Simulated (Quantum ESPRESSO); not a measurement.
# Core-hole calculation of the P K edge in MoP (P-6m2), part 2 of 2

Aim: the near-edge shape at the P K edge of MoP (P-6m2), and what the core hole does to it.

Quantum ESPRESSO 7.5; X-ray absorption near-edge structure, plane-wave PAW PBE, one-electron final states by a Lanczos continued fraction.

So far. Step 8 (Spectrum with XCH, P atom 2): The total-energy difference is 2156.24 eV. One term is added: -15.96 eV, since the hole is spin-paired here and a spin-polarised one costs that much less in the free atom (computed apart). The photon energy is then 2140.28 eV. The functional leaves an error of a few eV in such absolute values. Step 12 (Spectrum with FCH, P atom 2): Against the first run the r.m.s. difference is 7 %. The highest intensity below 16 eV goes from 2.8 eV (1.74) to 3.1 eV (1.79).

## Step 13: Reference energy of the cell

The cell and mesh change for the next run, so it gets a reference energy of its own.

scf.in

```
&control
   calculation='scf', prefix='x', pseudo_dir='../pp', outdir='tmp', tprnfor=.true.
/
&system
   ibrav=0, nat=2, ntyp=2, nbnd=14
   ecutwfc=49, ecutrho=340
   occupations='smearing', smearing='mv', degauss=0.015
/
&electrons
   conv_thr=2.0e-08, electron_maxstep=120
   mixing_beta=0.5
/
ATOMIC_SPECIES
Mo 1.0 Mo.pbe-spn-kjpaw.UPF
P 1.0 P.pbe-nl-kjpaw.UPF
CELL_PARAMETERS angstrom
  0.00000000 0.00000000 3.19100000
  3.22300000 0.00000000 0.00000000
  -1.61150000 2.79119988 0.00000000
ATOMIC_POSITIONS crystal
Mo   0.00000000 0.00000000 0.00000000
P    0.50000000 0.33333333 0.66666667
K_POINTS automatic
8 9 9 0 0 0
```

The run is started by

```sh
$ OMP_NUM_THREADS=1 mpirun --oversubscribe --bind-to none -np 4 pw.x -nk 4 -in scf.in > scf.out
```

Wall time 5.1 s (4 MPI ranks of Intel Xeon Platinum 8488C (Sapphire Rapids), shared host); peak memory 0.08 GiB.

## Step 14: Cell with XCH, P atom 2

A smaller cell brings the holes closer; here they are 3.2 Å apart.

Changed against the first core-hole run: supercell atoms from 12 to 2.

scf.in, as its differences from that of step 13:

```diff
@@ -14,3 +14,3 @@
 Mo 1.0 Mo.pbe-spn-kjpaw.UPF
-P 1.0 P.pbe-nl-kjpaw.UPF
+P0 1.0 P.pbe-nl-kjpaw-1sch.UPF
 CELL_PARAMETERS angstrom
@@ -21,3 +21,3 @@
 Mo   0.00000000 0.00000000 0.00000000
-P    0.50000000 0.33333333 0.66666667
+P0   0.50000000 0.33333333 0.66666667
 K_POINTS automatic
```

Run time: 4.6 s. Hardware: 4 MPI ranks; peak memory 0.08 GiB.

## Step 15: Spectrum with XCH, P atom 2

Changed against the first core-hole run: supercell atoms from 12 to 2.

xspectra.in

```
&input_xspectra
   calculation='xanes_dipole', edge='K'
   prefix='x', outdir='tmp', xiabs=2, xe0=18.4529
   xonly_plot=.false., x_save_file='xanes.sav'
   xniter=3000, xcheck_conv=20, xerror=0.005
   xcoordcrys=.false., xepsilon(1)=1, xepsilon(2)=0, xepsilon(3)=0
/
&plot
   xnepoint=413, xemin=-10, xemax=45, terminator=.true., cut_occ_states=.true.
   xgamma=0.4
/
&pseudos
   filecore='../P.wfc'
/
&cut_occ
   cut_desmooth=0.1, cut_stepl=0.05, cut_stepu=0.05, cut_ierror=1e-5
/
9 11 11 0 0 0
```

The run is started by

```sh
$ OMP_NUM_THREADS=1 mpirun --oversubscribe --bind-to none -np 4 xspectra.x -nk 4 -in xspectra.in > xspectra.out
```

Run time: 57 s. Hardware: 4 MPI ranks; peak memory 0.12 GiB; 3.8 min of CPU time.

These settings depart from the first run's and aren't meant as converged.

Against the first run the r.m.s. difference is 25 %. The highest intensity below 16 eV goes from 2.8 eV (1.74) to 1.7 eV (1.69).

```
E (eV)  first run  this run
  -2.0       0.07      0.08
  -0.5       0.23      0.31
   1.0       1.38      1.36
   2.5       1.62      1.60
   4.0       1.32      0.82
   5.5       0.73      0.77
   7.0       0.76      1.03
   8.5       0.99      0.84
  10.0       0.99      1.27
  11.5       1.06      1.09
  13.0       0.84      0.67
  14.5       0.62      0.56
  16.0       0.57      1.00
  17.5       1.09      0.92
  19.0       1.18      0.92
  20.5       0.94      0.91
  22.0       0.81      0.66
  23.5       0.77      0.98
  25.0       0.84      0.77
  26.5       0.78      0.86
  28.0       1.05      0.88
  29.5       0.79      0.81
  31.0       0.91      0.63
```

## Step 16: With and without the hole

Both curves are counted from their own zero, so only the shift of weight within the empty states shows.

| E (eV) | no hole | XCH |
| --- | --- | --- |
| -2.0 | 0.06 | 0.07 |
| -1.0 | 0.09 | 0.14 |
| 0.0 | 0.29 | 0.50 |
| 1.0 | 0.69 | 1.38 |
| 2.0 | 1.15 | 1.46 |
| 3.0 | 1.37 | 1.72 |
| 4.0 | 1.70 | 1.32 |
| 5.0 | 1.48 | 0.87 |
| 6.0 | 0.94 | 0.62 |
| 7.0 | 0.70 | 0.76 |
| 8.0 | 0.77 | 0.90 |
| 9.0 | 1.00 | 1.13 |
| 10.0 | 1.05 | 0.99 |
| 11.0 | 1.20 | 1.14 |
| 12.0 | 1.22 | 0.93 |
| 13.0 | 1.09 | 0.84 |
| 14.0 | 0.90 | 0.73 |
| 15.0 | 0.69 | 0.49 |
| 16.0 | 0.54 | 0.57 |
| 17.0 | 0.59 | 0.85 |
| 18.0 | 0.92 | 1.18 |
| 19.0 | 1.24 | 1.18 |
| 20.0 | 1.18 | 1.12 |
| 21.0 | 1.24 | 0.97 |
| 22.0 | 0.99 | 0.81 |
| 23.0 | 0.99 | 0.73 |
| 24.0 | 0.79 | 0.85 |
| 25.0 | 0.99 | 0.84 |
| 26.0 | 0.84 | 0.76 |
| 27.0 | 0.77 | 0.83 |
| 28.0 | 0.99 | 1.05 |
| 29.0 | 1.08 | 0.91 |
| 30.0 | 0.95 | 0.79 |
| 31.0 | 0.97 | 0.91 |
| 32.0 | 1.02 | 0.68 |

With each curve scaled to its own mean, the area from −2 to 6 eV with the hole is 7.8 against 7.3, and the centre of weight from −1 to 20 eV moves by -0.3 eV (first and strongest maxima below 20 eV: 1.9 eV (1.17), 4.3 eV (1.76), 11.2 eV (1.26) and 19.4 eV (1.32) without the hole, 1.5 eV (1.62), 2.8 eV (1.74) and 19.5 eV (1.32) with it); the shape changes all the same, by 27 % r.m.s.

## Step 17: Outcome

- absorber and edge: P K, atom 2 of the ground-state input (counted from 1)
- surroundings: 6 Mo at 2.45 Å (trigonal prismatic, site symmetry -6m2)
- highest intensity below 16 eV: 2.8 eV above the zero, height 1.74
- photon energy of the zero, with the added terms: 2140.3 eV (raw 2156.2 eV; uncertain by a few eV)

**Reading.** The P K edge of atom 2, with 6 Mo at 2.45 Å (trigonal prismatic, site symmetry -6m2), has its highest intensity of the first 16 eV at 2.8 eV above the zero, near 2143 eV in photon energy (uncertain by a few eV), 1.7 times the mean level of the first 20 eV (Lorentzian half width 0.4 eV). With each curve scaled to its own mean, the area from −2 to 6 eV with the hole is 7.8 against 7.3, and the centre of weight from −1 to 20 eV moves by -0.3 eV (first and strongest maxima below 20 eV: 1.9 eV (1.17), 4.3 eV (1.76), 11.2 eV (1.26) and 19.4 eV (1.32) without the hole, 1.5 eV (1.62), 2.8 eV (1.74) and 19.5 eV (1.32) with it); the shape changes all the same, by 27 % r.m.s. Changing the core hole to FCH alters the shape by 7 % r.m.s., so the result is insensitive to this choice. A cell with holes 3.2 Å apart changes the curve by 25 % r.m.s. (18 % after the best shift). At the P K edge of atom 2 polarisation matters most near 2.3 eV, where the curves differ by 0.8 on this scale. The holes are only 5.6 Å apart, so the shape is probably not converged with cell size; no larger cell was run here. Lifetime broadening is put in by hand, and intensities beyond about 20 eV depend on it and on the partial waves; weight that the partial waves miss at high energy is lost. The structure is a published determination, not relaxed.

[Logs are printed without paths, hosts, clocks, repeated set-up lines and the standing remarks that a program may print on its own settings, such as how far it seeks lower states.]

[Hosts, paths, dates, database ids (printed as entryN), source tags and the programs' standing remarks are cut or masked in the printed files.]

[Lists of maxima count a maximum above −3 eV only where it reaches 4 % of the highest in the window and stands out from its surroundings by 2 % of it (1.5 % where it reaches 55 %); shoulders and weaker maxima are passed over, and of the rest the first, up to two pre-edge ones and the few strongest are named.]
